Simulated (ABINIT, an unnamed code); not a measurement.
# Do two plane-wave codes agree on PNO (P3_2)?, part 2 of 3

Wanted: a cross-check of GW on PNO (P3_2) between programs and kinds of potentials.

ABINIT 10.8.3 and the unnamed code; LDA and many-body steps on it, plane waves. Known limits of the many-body steps: not at the basis limit; coarse k mesh.

So far. Step 3 (Screening, 3×3×2 mesh, 93 bands, screening to 114.3 eV): Local fields lower ε∞ by 9 %. On a Γ-centred mesh this coarse the value itself is usually too large, while a short band sum pulls it down. Step 4 (ABINIT, norm-conserving, Godby-Needs plasmon pole): The gap on the mesh goes from 5.23 eV to 7.46 eV, a correction of +2.24 eV.

## (6) ABINIT, norm-conserving, contour deformation

This step: G0W0 on LDA, plane waves, norm-conserving pseudopotentials.

run.abi

```
acell 3*1.0 Angstrom
rprim 
  4.783611555019 -0.000000000004 0.000000000000
  -2.391805777506 4.142729128486 0.000000000000
  0.000000000000 0.000000000000 5.281207000000
ntypat 3
znucl 15 7 8
natom 9
typat 1 1 1 2 2 2 3 3 3
xred 
  0.985906000000 0.461916000000 0.328176000000
  0.538084000000 0.523990000000 0.994842666667
  0.476010000000 0.014094000000 0.661509333333
  0.388331000000 0.260582000000 0.782152000000
  0.872251000000 0.611669000000 0.115485333333
  0.739418000000 0.127749000000 0.448818666667
  0.146478000000 0.720287000000 0.556338000000
  0.279713000000 0.426191000000 0.223004666667
  0.573809000000 0.853522000000 0.889671333333
pp_dirpath "pseudos"
pseudos "P.upf, N.upf, O.upf"
ecut 36
ngkpt 3 3 2
nshiftk 1
shiftk 0 0 0
kptopt 1
chksymbreak 0
istwfk *1
occopt 1
irdwfk 1
optdriver 4
nband 93
gwcalctyp 2
ecutsigx 36
symsigma 1
nkptgw 3
kptgw 
  0.3333333333 0.3333333333 0.0000000000
  0.0000000000 0.0000000000 0.0000000000
  0.3333333333 0.0000000000 0.0000000000
bdgw 
  23 26
  23 27
  23 26
ecuteps 4.2
irdscr 1
indata_prefix "in"
outdata_prefix "out"
tmpdata_prefix "tmp"
```

On the command line:

```bash
OMP_NUM_THREADS=1 mpirun -n 4 abinit run.abi > log
```

The log of the run:

```text
.Version 10.8.3 of ABINIT. v10.8.2 released Aug 2026.

 Symmetries : space group P3_2 (#145); Bravais hP (primitive hexag.)
[... echo of the input left out ...]
== DATASET  1 ==================================================================
-   mpi_nproc: 4, omp_nthreads: 1 (-1 if OMP is not activated)

--- !DatasetInfo
iteration_state: {dtset: 1, }
dimensions: {natom: 9, nkpt: 6, mband: 93, nsppol: 1, nspinor: 1, nspden: 1, mpw: 7302, }
cutoff_energies: {ecut:  36.0, pawecutdg:  -1.0, }
electrons: {nelect:   4.80000000E+01, charge:   0.00000000E+00, occopt:   1.00000000E+00, tsmear:   1.00000000E-02, }

 SIGMA: Calculation of the GW corrections

 Based on a program developped by R.W. Godby, V. Olevano, G. Onida, and L. Reining.
 Incorporated in ABINIT by V. Olevano, G.-M. Rignanese, and M. Torrent.
.Using double precision arithmetic ; gwpc =  8

[... cell and pseudopotentials left out ...]
--------------------------------------------------------------------------------

 ==== K-mesh for the wavefunctions ====
 Number of points in the irreducible wedge :     6
[... list of points left out ...]
 Together with  3 symmetry operations and time-reversal symmetry
 yields    18 points in the full Brillouin Zone.

 ==== Q-mesh for screening function ====
 Number of points in the irreducible wedge :     6
[... list of points left out ...]
 Together with  3 symmetry operations and time-reversal symmetry
 yields    18 points in the full Brillouin Zone.

 vcoul_init : cutoff-mode = AUXILIARY_FUNCTION
 q-points for optical limit:   1
     1)      0.000010    0.000020    0.000030
 setmesh: FFT mesh size selected  =    45x   45x   54
          total number of points  =       109350

 Number of electrons calculated from density =   48.0000; Expected =   48.0000
[...]
number of plane-waves for wavefunctions          7275
 number of bands                                    93
 number of q-points in IBZ                           6
 number of frequencies                              24
 number of real frequencies                         16
 number of imag frequencies                          8

 matrix elements of self-energy operator (all in [eV])

 Perturbative Calculation

--- !SelfEnergy_ee
iteration_state: {dtset: 1, }
kpoint     : [   0.333,    0.333,    0.000, ]
spin       : 1
KS_gap     :    6.251
QP_gap     :    8.664
Delta_QP_KS:    2.413
data: !SigmaeeData |
     Band     E0 <VxcDFT>   SigX SigC(E0)      Z dSigC/dE  Sig(E)    E-E0       E
       23   2.668 -17.324 -21.628   3.750   0.797  -0.255 -17.765  -0.441   2.227
       23   0.000   0.000   0.000   0.000   0.000   0.000   0.000   0.000   0.000
       24   2.713 -16.940 -21.057   3.583   0.796  -0.256 -17.365  -0.425   2.288
[...]
--- !SelfEnergy_ee
iteration_state: {dtset: 1, }
kpoint     : [   0.000,    0.000,    0.000, ]
spin       : 1
KS_gap     :    5.716
QP_gap     :    8.052
Delta_QP_KS:    2.336
data: !SigmaeeData |
     Band     E0 <VxcDFT>   SigX SigC(E0)      Z dSigC/dE  Sig(E)    E-E0       E
[...]
--- !SelfEnergy_ee
iteration_state: {dtset: 1, }
kpoint     : [   0.333,    0.000,    0.000, ]
spin       : 1
KS_gap     :    5.422
QP_gap     :    7.736
Delta_QP_KS:    2.314
data: !SigmaeeData |
     Band     E0 <VxcDFT>   SigX SigC(E0)      Z dSigC/dE  Sig(E)    E-E0       E
[...]
26   8.586 -13.264  -7.556  -3.518   0.827  -0.209 -11.453   1.811  10.397
       26   0.000   0.000   0.000  -0.000   0.000   0.000  -0.000  -0.000  -0.000

== END DATASET(S) ==============================================================
================================================================================

 -outvars: echo values of variables after computation  --------
           etotal      0.0000000000E+00
            nband          93
             nkpt           6
          spgroup         145
 [... the other variables as echoed above ...]

 Calculation completed.
```

This step gave:

```yaml
g0w0_gap_on_the_points_computed: 7.476 eV
starting_gap_on_the_mesh: 5.226 eV
k_of_the_valence_top: 0.3333, 0.3333, 0
k_of_the_conduction_bottom: 0, 0, 0
z_at_the_valence_top: 0.796
z_at_the_conduction_bottom: 0.82
least_direct_g0w0_gap_on_the_computed_points: 7.736 eV
```

Against G0W0 in ABINIT (3×3×2 mesh, 93 bands, screening to 114.3 eV, Godby-Needs plasmon pole), the gap moves by +0.015 eV.

## (7) the unnamed code, norm-conserving, Godby-Needs plasmon pole

This step: unnamed code; G0W0 on LDA, plane waves, norm-conserving pseudopotentials.

Now the one-shot GW correction: screening in the RPA, then the self-energy of the levels asked for.

input.yaml

```yaml
crystal:
  lattice:
    - [4.783611555, 0.0, 0.0]
    - [-2.3918057775, 4.1427291285, 0.0]
    - [0.0, 0.0, 5.281207]
  atoms:
    - { symbol: P, position: [0.985906, 0.461916, 0.328176] }
    - { symbol: P, position: [0.538084, 0.52399, 0.9948426667] }
    - { symbol: P, position: [0.47601, 0.014094, 0.6615093333] }
    - { symbol: "N", position: [0.388331, 0.260582, 0.782152] }
    - { symbol: "N", position: [0.872251, 0.611669, 0.1154853333] }
    - { symbol: "N", position: [0.739418, 0.127749, 0.4488186667] }
    - { symbol: O, position: [0.146478, 0.720287, 0.556338] }
    - { symbol: O, position: [0.279713, 0.426191, 0.2230046667] }
    - { symbol: O, position: [0.573809, 0.853522, 0.8896713333] }
kpoints:
  mp_grid: { grid: [3, 3, 2] }
hamiltonian:
  xc: lda
  pseudopotentials: { kind: nc, accuracy: standard }
scf:
  occupations: { method: fixed }
gw:
  n_empty_bands: 69
  ecut_chi: 114.29
  qp_bands: [v2, c2]
  qp_kpoints:
    - [0.3333333333333, 0.3333333333333, 0.0]
    - [0.0, 0.0, 0.0]
    - [0.3333333333333, 0.0, 0.0]
  screening: { model: godby_needs }
  pair_densities: pseudo
  plasmon_pole_fit_frequency: 25.1472
basis:
  ecutwfc: 979.61
```

On the command line:

```bash
dft run input.yaml --threads 4 --pin off --max-ram 7372MiB --backend cpu --events-out ev --progress --plain --runs-dir out
```

The log of the run:

```text
Warning: basis.ecutwfc = 979.61 eV is below the records' recommended 1142.878222 eV, and the density's cutoff is lower with it unless basis.ecutrho_ratio is high enough to keep the records' density cutoff: compare with a run at a higher cutoff
Engine: dft, x86_64-unknown-linux-gnu
Pseudopotentials: kind: nc
Pseudopotential: P, nc, valence charge 5, recommended cutoff 653.07327 eV (normal), P.nc.paw (PseudoDojo's, or run here from an input of PseudoDojo's; its table is named by hamiltonian.pseudopotentials.accuracy)
Pseudopotential: N, nc, valence charge 5, recommended cutoff 1142.878222 eV (normal), N.nc.paw (PseudoDojo's, or run here from an input of PseudoDojo's; its table is named by hamiltonian.pseudopotentials.accuracy)
Pseudopotential: O, nc, valence charge 6, recommended cutoff 1142.878222 eV (normal), O.nc.paw (PseudoDojo's, or run here from an input of PseudoDojo's; its table is named by hamiltonian.pseudopotentials.accuracy)
Functional definition: SPW92
  exchange = slater_x
  correlation = pw_c
Crystal: 9 atoms, lattice volume = 104.659 Å³
Basis set: ecut = 979.61 eV, 7275 PW (Γ)
Bands: 33, of which v1, the nominal top of the filled ones, is band 24 counted from 1 (23 counted from 0)
Symmetry: 3 space group operations
Space group: P32 (ITA 145), of the structure as read, at distance tolerance 4.7e-5 Å
k-points: 6 of 18 (time reversal used)
Non-local potential: P, projectors of the file, l = 0: 2, l = 1: 2, l = 2: 2
Non-local potential: N, projectors of the file, l = 0: 2, l = 1: 2
Non-local potential: O, projectors of the file, l = 0: 2, l = 1: 2, l = 2: 1
Initial density: superposition of atomic densities (chi_scale 0.1, normalization cell, long waves kept (reshape's long-wave potential 0.05 eV rms))
Initial wavefunctions: pseudopotential atomic-orbital guess
Functional: x = slater, c = lda
SCF iter   1: F=—  HF=-2774.554983 eV  |F-HF|=—  |Δ(HF+E_count)|=         —  Δρ=1.62e-1  dr2=2.70e1  ethr=3.10e-3  ⟨swp⟩=5.2  Hψ=971  notcnv=0  defer=34
preconditioner: auto → Resta (q_TF=auto, 2.396 Å⁻¹)  ε∞=3.3  [insulator: Δε(μ)=6.742 eV  Ē_g=16.684 eV  n_scr=22 (ndim 8)  ℏωp=25.1 eV  f_vac=0.002  ε∞_Penn≈3.3]
SCF iter   2: F=—  HF=-2766.320521 eV  |F-HF|=—  |Δ(HF+E_count)|=    8.23e0  Δρ=4.83e-2  dr2=1.37e0  ethr=3.10e-3  ⟨swp⟩=5.3  Hψ=638  notcnv=0  defer=38
SCF iter   3: F=—  HF=-2765.926795 eV  |F-HF|=—  |Δ(HF+E_count)|=   3.94e-1  Δρ=2.29e-2  dr2=3.25e-1  ethr=2.86e-3  ⟨swp⟩=2.7  Hψ=268  notcnv=0  defer=40
SCF iter   4: F=—  HF=-2765.838272 eV  |F-HF|=—  |Δ(HF+E_count)|=   8.85e-2  Δρ=5.44e-3  dr2=2.18e-2  ethr=6.76e-4  ⟨swp⟩=3.3  Hψ=321  notcnv=0  defer=41
SCF iter   5: F=—  HF=-2765.833372 eV  |F-HF|=—  |Δ(HF+E_count)|=   4.90e-3  Δρ=1.64e-3  dr2=2.17e-3  ethr=4.54e-5  ⟨swp⟩=3.0  Hψ=415  notcnv=0  defer=40
SCF iter   6: F=—  HF=-2765.833493 eV  |F-HF|=—  |Δ(HF+E_count)|=   1.21e-4  Δρ=6.21e-4  dr2=3.23e-4  ethr=4.53e-6  ⟨swp⟩=3.2  Hψ=361  notcnv=0  defer=41
SCF iter   7: F=—  HF=-2765.833386 eV  |F-HF|=—  |Δ(HF+E_count)|=   1.07e-4  Δρ=1.90e-4  dr2=3.18e-5  ethr=6.72e-7  ⟨swp⟩=2.3  Hψ=314  notcnv=0  defer=40
SCF iter   8: F=—  HF=-2765.833380 eV  |F-HF|=—  |Δ(HF+E_count)|=   6.38e-6  Δρ=3.34e-5  dr2=7.78e-7  ethr=6.61e-8  ⟨swp⟩=3.0  Hψ=334  notcnv=0  defer=39
SCF iter   9: F=-2765.833380 eV  HF=-2765.833380 eV  |F-HF|=2.83e-9  |Δ(HF+E_count)|=   5.30e-8  Δρ=2.99e-6  dr2=7.21e-9  ethr=2.08e-10  ⟨swp⟩=15.3  Hψ=1265  notcnv=0
SCF 1 converged in 9 iterations: F = -2765.833380 eV  dr2 = 7.21e-9
NSCF: frozen V_eff on 6 k-points
G₀W₀ screening: q 1/6
[... further progress lines ...]
NSCF: frozen V_eff on 1 k-points
NSCF: frozen V_eff on 1 k-points
SCF converged after 9 iterations
Free energy (F): -2765.833380 eV
Harris-Foulkes:  -2765.833380 eV  (|F-HF|=2.83e-9)
Internal energy: -2765.833380 eV  (E = F + TS)
E sigma→0 (E₀):  -2765.833380 eV
Fermi energy:    4.863960 eV
--- Per-component energies (eV) ---
  E_band       = -158.400542
  E_kinetic    = 1755.077433
  E_local      = -2446.638806  (includes V_loc(G=0)·N_el)
  E_nonlocal   = -254.748739
  E_hartree    = 822.554293
  E_xc         = -765.283151
  E_vxc        = -857.197668  (∫ρ·V_xc dr)
  E_ewald      = -1876.794410
  E_smearing   = -0.000000  (= −TS)
  E_closure    = 0.000000  (closes the sum)
  Σ components = -2765.833380   (vs F -2765.833380, Δ=0.00e0)
--- Band table (eV; the first three rows and the last of 6) ---
  k-point 0: bands = [... 20 lower, 3.4609, 3.8316, 4.3742, 4.3742, 10.0900, 10.5082, 10.5082, 11.6903, ... 5 higher]
  k-point 1: bands = [... 20 lower, 3.4237, 4.2517, 4.2517, 4.7077, 10.3024, 11.0015, 11.0015, 12.1164, ... 5 higher]
  k-point 2: bands = [... 20 lower, 3.1917, 3.6627, 4.6319, 4.8433, 10.2657, 10.7377, 11.5403, 12.1501, ... 5 higher]
  k-point 5: bands = [... 20 lower, 3.6110, 4.0902, 4.1551, 4.3226, 10.5698, 11.2173, 11.3478, 12.2618, ... 5 higher]
--- G₀W₀: ω_p = 25.1472 eV, 18 q-points, 69 empty bands' worth ---
  eigenvalues of the whole cell's RPA ε∞ on this k-mesh (on a slab, of 1 + 4πα/V) = 3.2721, 3.2721, 3.3585; static W/v taken at q = 0 is 0.302328
  GN-PPA: 301904/1553755 pairs with Re ω̃² < 0 across q-mesh
  bands read: the sum over 93 bands ends inside a degenerate multiplet in 1 slot, whose members it reads at an even weight; the widest, k=1: bands 93 to 94 (counted from 1) at 1/2 each
    ik  band        ε_KS         Σx   Σc(E_QP)       V_xc       Z   E_QP_lin       E_QP  E_QP is
     0    23      4.3742   -20.9827     3.8562   -16.4948  0.8057     3.7402     3.7425  root
     0    24      4.3742   -20.9827     3.8562   -16.4948  0.8057     3.7402     3.7425  root
     0    25     10.0900    -9.6512    -4.0316   -15.4258  0.8258    11.8485    11.8330  root
     0    26     10.5082    -7.8015    -3.7918   -13.2701  0.8331    12.1989    12.1851  root
     2    23      4.6319   -21.4675     3.9300   -16.9468  0.8045     4.0392     4.0412  root
     2    24      4.8433   -21.5038     3.8712   -17.0796  0.8047     4.2885     4.2903  root
     2    25     10.2657    -8.5607    -3.9813   -14.3384  0.8293    12.0783    12.0622  root
     2    26     10.7377    -7.5557    -3.9772   -13.2639  0.8329    12.4839    12.4687  root
     4    23      4.8194   -21.8592     3.9777   -17.3240  0.8047     4.2603     4.2620  root
     4    24      4.8640   -21.2883     3.8069   -16.9403  0.8042     4.3211     4.3228  root
     4    25     11.1153    -8.7751    -4.0814   -14.7662  0.8259    13.0445    13.0251  root
     4    26     11.3547    -7.9966    -4.0649   -13.8741  0.8263    13.1849    13.1673  root
```

Run time: 6.7 s. Hardware: 4 threads; peak memory 0.96 GiB.

The column dr2 measures how far the density is from self-consistency, as an energy; F and HF (Harris–Foulkes) agree once it is small.

Numbers from this step:

| Quantity | Value |
| --- | --- |
| G0W0 gap on the points computed | 7.510 eV |
| starting gap on the mesh | 5.226 eV |
| Z at the valence top | 0.8042 |
| Z at the conduction bottom | 0.8258 |
| k of the valence top | 0.3333, 0.3333, 0 |
| k of the conduction bottom | 0, 0, 0 |
| gap by the linearised equation | 7.527 eV |

Against G0W0 in ABINIT (3×3×2 mesh, 93 bands, screening to 114.3 eV, Godby-Needs plasmon pole), the gap moves by +0.049 eV.

(Part 2 of 3 ends here.)

[Paths, hosts, dates, memory and timing lines, banners, echoed tables and standing remarks are left out of the program output.]

[Logs are printed without paths, hosts, clocks, repeated set-up lines and the standing remarks that a program may print on its own settings, such as how far it seeks lower states.]

[Runs of the session that timed out or met a known fault of the program may be left out.]

[Hosts, paths, dates, database ids (printed as entryN), source tags and the programs' standing remarks are cut or masked in the printed files.]

[G0W0 gaps are taken among the corrected bands and points alone; a level outside them can change the order at an edge.]

[Where the unnamed code stands beside ABINIT at settings called matched, ABINIT's density can come from a denser mesh and the files from another edition; pairs whose starting gaps differed by over 0.03 eV were left out, so agreement reads better than it is.]
